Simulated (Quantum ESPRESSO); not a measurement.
**Energy-loss spectra of BeSe at finite momentum**

What would EELS show for BeSe at finite q? The cell comes from an older database entry, whose edges can differ from later determinations, mostly by under a per cent.

Program: Quantum ESPRESSO 7.5. Level of theory: DFT, PBE, plane waves with norm-conserving potentials (PseudoDojo), scalar-relativistic, Liouville-Lanczos linear response at finite momentum transfer. Results are calculated unless marked as measured.

The database entry behind the starting cell differs from later determinations by our own check (about 1.3 % short), so it need not match the best structure at ambient conditions.

## 1. The structure

Symmetry: F-43m, No. 216, cubic system. The conventional cell has a = 5.070 Å, b = 5.070 Å, c = 5.070 Å, α = 90.00°, β = 90.00°, γ = 90.00°. Nearest to Se lie 4 Be at 2.20 Å. Nearest to Be lie 4 Se at 2.20 Å. Farther neighbours and most contacts between anions are not listed.

## 2. Ground state

The self-consistent density comes first; it also tells whether there is a gap, which decides the occupations and the need for a Drude term.

This step: DFT, PBE, plane waves with norm-conserving potentials (PseudoDojo), scalar-relativistic, ground state (Quantum ESPRESSO 7.5).

Contents of scf.in:

```
&control
  calculation = 'scf'
  prefix = 'x'
  outdir = './tmp'
  pseudo_dir = './'
  verbosity = 'high'
/
&system
  ibrav = 0
  nat = 2
  ntyp = 2
  ecutwfc = 90
  occupations = 'smearing'
  smearing = 'fd'
  degauss = 0.003675
  nbnd = 14
/
&electrons
  conv_thr = 1e-09
  electron_maxstep = 100
/
ATOMIC_SPECIES
  Se 1.0 Se.upf
  Be 1.0 Be.upf
CELL_PARAMETERS angstrom
  0.000000000000 2.535000000000 2.535000000000
  2.535000000000 0.000000000000 2.535000000000
  2.535000000000 2.535000000000 0.000000000000
ATOMIC_POSITIONS crystal
  Se 0.750000000000 0.750000000000 0.750000000000
  Be 0.000000000000 0.000000000000 0.000000000000
K_POINTS automatic
  8 8 8 0 0 0
```

The run is started by

```console
> mpirun -n 4 pw.x -nk 4 -in scf.in
```

The log of the run:

```text
for quantum simulation of materials; please cite

     using ibrav=0 with symmetry is DISCOURAGED, use correct ibrav instead

     G-vector sticks info
     --------------------
     sticks:   dense  smooth     PW     G-vecs:    dense   smooth      PW
     Sum        1147    1147    337                25509    25509    4015

     Using Slab Decomposition

     bravais-lattice index     =            0
     lattice parameter (alat)  =       6.7747  a.u.
[...]
hartree contribution      =      76.34265394 Ry
     xc contribution           =     -53.37338203 Ry
     ewald contribution        =    -140.87702356 Ry

     convergence has been achieved in   7 iterations

     XML data file, charge density, pseudopotentials, collected wavefunctions

                                        0.00s GPU  (     242 calls)

=------------------------------------------------------------------------------=
   JOB DONE.
=------------------------------------------------------------------------------=
[key lines of the parts left out:]
!    total energy              =    -270.49720757 Ry
the Fermi energy is     9.2910 ev
```

Elapsed: 7.3 s, on 4 MPI ranks of Arm Neoverse V1, shared host; peak memory 0.07 GiB.

This step gave:

- total energy: -270.5 Ry
- gap on the k-mesh: 2.536 eV
- direct gap on the mesh: 4.697 eV

There is a gap, 2.54 eV on this mesh (points off the mesh can give less).

## 3. Ground state with the final occupations

With the gap or the metal settled, the ground state is repeated with the fitting occupations, and the later steps take its density.

scf.in: that of step 2 with these lines changed.

```diff
@@ -12,6 +12,3 @@
   ecutwfc = 90
-  occupations = 'smearing'
-  smearing = 'fd'
-  degauss = 0.003675
-  nbnd = 14
+  occupations = 'fixed'
 /
```

The run is started by

```console
> mpirun -n 4 pw.x -nk 4 -in scf.in
```

The log of the run:

```text
[banner, memory and clock lines left out]

     using ibrav=0 with symmetry is DISCOURAGED, use correct ibrav instead

     G-vector sticks info

     bravais-lattice index     =            0
     lattice parameter (alat)  =       6.7747  a.u.
     unit-cell volume          =     219.8672 (a.u.)^3
     number of atoms/cell      =            2
     number of atomic types    =            2
     number of electrons       =        20.00
     number of Kohn-Sham states=           10
[...]
!    total energy              =    -270.49720757 Ry
     estimated scf accuracy    <          1.5E-11 Ry

     The total energy is the sum of the following terms:
     one-electron contribution =    -152.58948791 Ry
     hartree contribution      =      76.34269002 Ry
     xc contribution           =     -53.37338613 Ry
     ewald contribution        =    -140.87702356 Ry

     convergence has been achieved in   9 iterations

     XML data file, charge density, pseudopotentials, collected wavefunctions

                                        0.00s GPU  (     329 calls)
```

The job ended after 6.5 s (4 MPI ranks; peak memory 0.07 GiB).

## 4. Loss function, TDDFT

The inverse dielectric function at finite momentum is what electrons and inelastic X-rays measure.

This step: DFT, PBE, plane waves with norm-conserving potentials (PseudoDojo), scalar-relativistic, Liouville-Lanczos linear response at finite momentum transfer (Quantum ESPRESSO 7.5).

Contents of eels.in:

```
&lr_input
  prefix = 'x'
  outdir = './tmp'
  restart = .false.
/
&lr_control
  calculator = 'lanczos'
  itermax = 300
  q1 = 0.17117
  q2 = 0.0
  q3 = 0.0
  approximation = 'TDDFT'
  pseudo_hermitian = .true.
/
```

Contents of spectrum.in:

```
&lr_input
  prefix = 'x'
  outdir = './tmp'
  eels = .true.
  itermax0 = 300
  itermax = 20000
  extrapolation = 'osc'
  epsil = 0.02205
  units = 1
  start = 0.0
  end = 40
  increment = 0.08
/
```

The run is started by

```console
> mpirun -n 4 turbo_eels.x -nk 4 -in eels.in
> turbo_spectrum.x -in spectrum.in
```

The log of the run:

```text
[banner, memory and clock lines left out]

     IMPORTANT: XC functional enforced from input :
     Exchange-correlation= PBE
                           (   1   4   3   4   0   0   0)
     Any further DFT definition will be discarded

     G-vector sticks info

     I. Timrov, N. Vast, R. Gebauer, and S. Baroni,
     Electron energy loss and inelastic x-ray scattering cross sections
     from time-dependent density-functional perturbation theory
     Phys. Rev. B 88, 064301 (2013); ibid. 91, 139901 (2015).

     I. Timrov, N. Vast, R. Gebauer, and S. Baroni,
     to time-dependent density-functional perturbation theory
     Comp. Phys. Commun. 196, 460 (2015).

     O. Motornyi, N. Vast, I. Timrov, O. Baseggio, S. Baroni, and A. Dal Corso
     Electron energy loss spectroscopy of bulk gold with ultrasoft
     pseudopotentials and the Liouville-Lanczos method
     Phys. Rev. B  102, 035156 (2020).

     Using the TDDFT approximation

     Transferred momentum: q = (   0.17117   0.00000   0.00000  ) in units 2*pi/a

     G-vector sticks info

     bravais-lattice index     =            0
     lattice parameter (alat)  =       6.7747  a.u.
     unit-cell volume          =     219.8672 (a.u.)^3
     number of atoms/cell      =            2
     number of atomic types    =            2
     number of electrons       =        20.00
     number of Kohn-Sham states=           10
     kinetic-energy cutoff     =      90.0000  Ry
     charge density cutoff     =     360.0000  Ry
     Exchange-correlation= PBE
                           (   1   4   3   4   0   0   0)

     celldm(1)=   6.774727  celldm(2)=   0.000000  celldm(3)=   0.000000
     celldm(4)=   0.000000  celldm(5)=   0.000000  celldm(6)=   0.000000

     crystal axes: (cart. coord. in units of alat)
               a(1) = (   0.000000   0.707107   0.707107 )
               a(2) = (   0.707107   0.000000   0.707107 )
               a(3) = (   0.707107   0.707107   0.000000 )

     reciprocal axes: (cart. coord. in units 2 pi/alat)
               b(1) = ( -0.707107  0.707107  0.707107 )
               b(2) = (  0.707107 -0.707107  0.707107 )
               b(3) = (  0.707107  0.707107 -0.707107 )

     ./Se.upf
     Pseudo is Norm-conserving + core correction, Zval = 16.0
     Generated using ONCVPSP code by D. R. Hamann
     Using radial grid of 1214 points,  6 beta functions with:
                l(1) =   0
                l(2) =   0
                l(3) =   1
                l(4) =   1
                l(5) =   2
                l(6) =   2

     ./Be.upf
     Pseudo is Norm-conserving, Zval =  4.0
     Generated using ONCVPSP code by D. R. Hamann
     Using radial grid of 1358 points,  4 beta functions with:
                l(1) =   0
                l(2) =   0
                l(3) =   1
                l(4) =   1

     atomic species   valence    mass     pseudopotential
     Se               16.00     1.00000     Se( 1.00)
     Be                4.00     1.00000     Be( 1.00)

     24 Sym. Ops. (no inversion) found

   Cartesian axes

     site n.     atom                  positions (alat units)
         1        Se     tau(   1) = (   1.0606602   1.0606602   1.0606602  )
         2        Be     tau(   2) = (   0.0000000   0.0000000   0.0000000  )

     number of k points=   328

     Number of k-points >= 100: set verbosity='high' to print them.

     Dense  grid:    25509 G-vectors     FFT dimensions: (  45,  45,  45)

     The potential is recalculated from file :

     Starting wfcs are   11 atomic wfcs

     Band Structure Calculation
     Davidson diagonalization with overlap

     ethr =  1.00E-11,  avg # of iterations = 12.2

     End of band structure calculation

     Number of k-points >= 100: set verbosity='high' to print the bands.

     highest occupied level (ev):     8.1331

     XML data file, pseudopotentials, collected wavefunctions

     bravais-lattice index     =            0
     lattice parameter (a_0)   =       6.7747  a.u.
     unit-cell volume          =     219.8672 (a.u.)^3
     number of atoms/cell      =            2
     number of atomic types    =            2
     kinetic-energy cut-off    =      90.0000  Ry
     charge density cut-off    =     360.0000  Ry
     Exchange-correlation= PBE
                           (   1   4   3   4   0   0   0)

     celldm(1)=    6.77473  celldm(2)=    0.00000  celldm(3)=    0.00000
     celldm(4)=    0.00000  celldm(5)=    0.00000  celldm(6)=    0.00000

     crystal axes: (cart. coord. in units of a_0)
               a(1) = (  0.0000  0.7071  0.7071 )
               a(2) = (  0.7071  0.0000  0.7071 )
               a(3) = (  0.7071  0.7071  0.0000 )

     reciprocal axes: (cart. coord. in units 2 pi/a_0)
               b(1) = ( -0.7071  0.7071  0.7071 )
               b(2) = (  0.7071 -0.7071  0.7071 )
               b(3) = (  0.7071  0.7071 -0.7071 )

     Atoms inside the unit cell:

   Cartesian axes

     site n.  atom      mass           positions (a_0 units)
        1     Se      1.0000   tau( 1) = (    1.06066    1.06066    1.06066  )
        2     Be      1.0000   tau( 2) = (    0.00000    0.00000    0.00000  )

      4 Sym.Ops. (no q -> -q+G )

                                    s                        frac. trans.

      isym =  1     identity

 cryst.   s( 1) = (     1          0          0      )
                  (     0          1          0      )
                  (     0          0          1      )

 cart.    s( 1) = (  1.0000000 -0.0000000  0.0000000 )
                  ( -0.0000000  1.0000000  0.0000000 )
                  ( -0.0000000  0.0000000  1.0000000 )

 cryst.   s( 2) = (    -1          0          0      )
                  (    -1          0          1      )
                  (    -1          1          0      )

 cart.    s( 2) = (  1.0000000  0.0000000 -0.0000000 )
                  ( -0.0000000 -1.0000000 -0.0000000 )
                  ( -0.0000000 -0.0000000 -1.0000000 )

 cryst.   s( 3) = (    -1          0          0      )
                  (    -1          1          0      )
                  (    -1          0          1      )

 cart.    s( 3) = (  1.0000000 -0.0000000  0.0000000 )
                  ( -0.0000000 -0.0000000 -1.0000000 )
                  ( -0.0000000 -1.0000000 -0.0000000 )

 cryst.   s( 4) = (     1          0          0      )
                  (     0          0          1      )
                  (     0          1          0      )

 cart.    s( 4) = (  1.0000000  0.0000000 -0.0000000 )
                  ( -0.0000000  0.0000000  1.0000000 )
                  ( -0.0000000  1.0000000  0.0000000 )

     G cutoff =  418.5298  (  25509 G-vectors)     FFT grid: ( 45, 45, 45)
     number of k points=   328
                       cart. coord. in units 2pi/a_0
        k(    1) = (   0.0000000   0.0000000   0.0000000), wk =   0.0039062
        k(    2) = (   0.1711700   0.0000000   0.0000000), wk =   0.0000000
        k(    3) = (   0.0883883   0.0883883  -0.0883883), wk =   0.0078125
        k(    4) = (   0.2595583   0.0883883  -0.0883883), wk =   0.0000000
        k(    5) = (   0.1767767   0.1767767  -0.1767767), wk =   0.0078125
        k(    6) = (   0.3479467   0.1767767  -0.1767767), wk =   0.0000000
        k(    7) = (   0.2651650   0.2651650  -0.2651650), wk =   0.0078125
        k(    8) = (   0.4363350   0.2651650  -0.2651650), wk =   0.0000000
        k(    9) = (  -0.3535534  -0.3535534   0.3535534), wk =   0.0078125
        k(   10) = (  -0.1823834  -0.3535534   0.3535534), wk =   0.0000000
        k(   11) = (   0.1767767   0.0000000   0.0000000), wk =   0.0039062
        k(   12) = (   0.3479467   0.0000000   0.0000000), wk =   0.0000000
        k(   13) = (   0.2651650   0.0883883  -0.0883883), wk =   0.0078125
        k(   14) = (   0.4363350   0.0883883  -0.0883883), wk =   0.0000000
        k(   15) = (   0.3535534   0.1767767  -0.1767767), wk =   0.0078125
        k(   16) = (   0.5247234   0.1767767  -0.1767767), wk =   0.0000000
[...]
k(  321) = (   0.1767767  -0.0000000  -0.7071068), wk =   0.0078125
        k(  322) = (   0.3479467  -0.0000000  -0.7071068), wk =   0.0000000
        k(  323) = (  -0.1767767  -0.0000000   0.7071068), wk =   0.0078125
        k(  324) = (  -0.0056067  -0.0000000   0.7071068), wk =   0.0000000
        k(  325) = (  -0.0000000  -0.7071068   0.1767767), wk =   0.0156250
        k(  326) = (   0.1711700  -0.7071068   0.1767767), wk =   0.0000000
        k(  327) = (   0.3535534  -0.0000000  -0.7071068), wk =   0.0078125
        k(  328) = (   0.5247234  -0.0000000  -0.7071068), wk =   0.0000000

     ./Se.upf
     Pseudo is Norm-conserving + core correction, Zval = 16.0
     Generated using ONCVPSP code by D. R. Hamann
     Using radial grid of 1214 points,  6 beta functions with:
                l(1) =   0
                l(2) =   0
                l(3) =   1
                l(4) =   1
                l(5) =   2
                l(6) =   2

     ./Be.upf
     Pseudo is Norm-conserving, Zval =  4.0
     Generated using ONCVPSP code by D. R. Hamann
     Using radial grid of 1358 points,  4 beta functions with:
                l(1) =   0
                l(2) =   0
                l(3) =   1
                l(4) =   1

     LANCZOS LINEAR-RESPONSE SPECTRUM CALCULATION

     Using the pseudo-Hermitian Lanczos algorithm

     Number of Lanczos iterations =    300

     Lanczos iteration:      1
     alpha(00000001)=  0.000000
     beta (00000001)=  0.759205
     gamma(00000001)=  0.759205
     z1=       1  0.000000000000000E+00  0.000000000000000E+00

     Lanczos iteration:      2
     alpha(00000002)=  0.000000
     beta (00000002)= 23.337638
     gamma(00000002)= 23.337638
     z1=       1  0.325313732615955E-01  0.830279497699528E-18

     Lanczos iteration:      3
     alpha(00000003)=  0.000000
     beta (00000003)= 27.765561
     gamma(00000003)= 27.765561
     z1=       1  0.000000000000000E+00  0.000000000000000E+00

     Lanczos iteration:      4
     alpha(00000004)=  0.000000
     beta (00000004)= 35.444476
     gamma(00000004)= 35.444476
     z1=       1 -0.254835710421843E-01 -0.812790105114328E-15

     Lanczos iteration:      5
     alpha(00000005)=  0.000000
     beta (00000005)= 41.971571
     gamma(00000005)= 41.971571
     z1=       1  0.000000000000000E+00  0.000000000000000E+00

     Lanczos iteration:      6
     alpha(00000006)=  0.000000
     beta (00000006)= 52.669957
     gamma(00000006)= 52.669957
     z1=       1  0.203073170098693E-01  0.102928984873254E-14

     Lanczos iteration:      7
     alpha(00000007)=  0.000000
     beta (00000007)= 52.696635
     gamma(00000007)= 52.696635
     z1=       1  0.000000000000000E+00  0.000000000000000E+00

     Lanczos iteration:      8
     alpha(00000008)=  0.000000
     beta (00000008)= 42.758297
     gamma(00000008)= 42.758297
     z1=       1 -0.250273592581215E-01 -0.155845901992612E-14

     Lanczos iteration:      9
     alpha(00000009)=  0.000000
     beta (00000009)= 40.859122
     gamma(00000009)= 40.859122
     z1=       1  0.000000000000000E+00  0.000000000000000E+00

     Lanczos iteration:     10
     alpha(00000010)=  0.000000
     beta (00000010)= 44.655140
     gamma(00000010)= 44.655140
     z1=       1  0.228998478108014E-01  0.134372903750028E-14

[... 280 further cycles ...]
     Lanczos iteration:    291
     alpha(00000291)=  0.000000
     beta (00000291)= 47.985590
     gamma(00000291)= 47.985590
     z1=       1  0.000000000000000E+00  0.000000000000000E+00

     Lanczos iteration:    292
     alpha(00000292)=  0.000000
     beta (00000292)= 49.094005
     gamma(00000292)= 49.094005
     z1=       1 -0.369311816128776E-02 -0.184921808412747E-13

     Lanczos iteration:    293
     alpha(00000293)=  0.000000
     beta (00000293)= 47.976787
     gamma(00000293)= 47.976787
     z1=       1  0.000000000000000E+00  0.000000000000000E+00

     Lanczos iteration:    294
     alpha(00000294)=  0.000000
     beta (00000294)= 48.528868
     gamma(00000294)= 48.528868
     z1=       1  0.365110393902910E-02  0.188403386994088E-13

     Lanczos iteration:    295
     alpha(00000295)=  0.000000
     beta (00000295)= 48.075725
     gamma(00000295)= 48.075725
     z1=       1  0.000000000000000E+00  0.000000000000000E+00

     Lanczos iteration:    296
     alpha(00000296)=  0.000000
     beta (00000296)= 48.428043
     gamma(00000296)= 48.428043
     z1=       1 -0.362454178906935E-02 -0.191980369013860E-13

     Lanczos iteration:    297
     alpha(00000297)=  0.000000
     beta (00000297)= 48.051715
     gamma(00000297)= 48.051715
     z1=       1  0.000000000000000E+00  0.000000000000000E+00

     Lanczos iteration:    298
     alpha(00000298)=  0.000000
     beta (00000298)= 48.842451
     gamma(00000298)= 48.842451
     z1=       1  0.356586214619647E-02  0.193465963159391E-13

     Lanczos iteration:    299
     alpha(00000299)=  0.000000
     beta (00000299)= 47.914366
     gamma(00000299)= 47.914366
     z1=       1  0.000000000000000E+00  0.000000000000000E+00

     Lanczos iteration:    300
     alpha(00000300)=  0.000000
     beta (00000300)= 48.404909
     gamma(00000300)= 48.404909
     z1=       1 -0.352972510837673E-02 -0.196449971294108E-13
     End of Lanczos iterations

     Finished linear response calculation...

                                        0.00s GPU  (     150 calls)
                                        0.00s GPU  (    6150 calls)

     US routines

     EELS routines
                                        0.00s GPU  (     150 calls)
```

Wall time 8 min (4 MPI ranks); peak memory 0.29 GiB; 32 min of CPU time.

This step gave:

```
f-sum rule violated by                                    : 66.8 %
centre of weight of the strongest loss peak in the window : 19.70 eV
```

[end of part 1 of 2]

[Machine, clock, banner and «Message from routine» lines are left out of the logs.]

[Logs are printed without paths, hosts, clocks, repeated set-up lines and the standing remarks that a program may print on its own settings, such as how far it seeks lower states.]

[Hosts, paths, dates, database ids (printed as entryN), source tags and the programs' standing remarks are cut or masked in the printed files.]
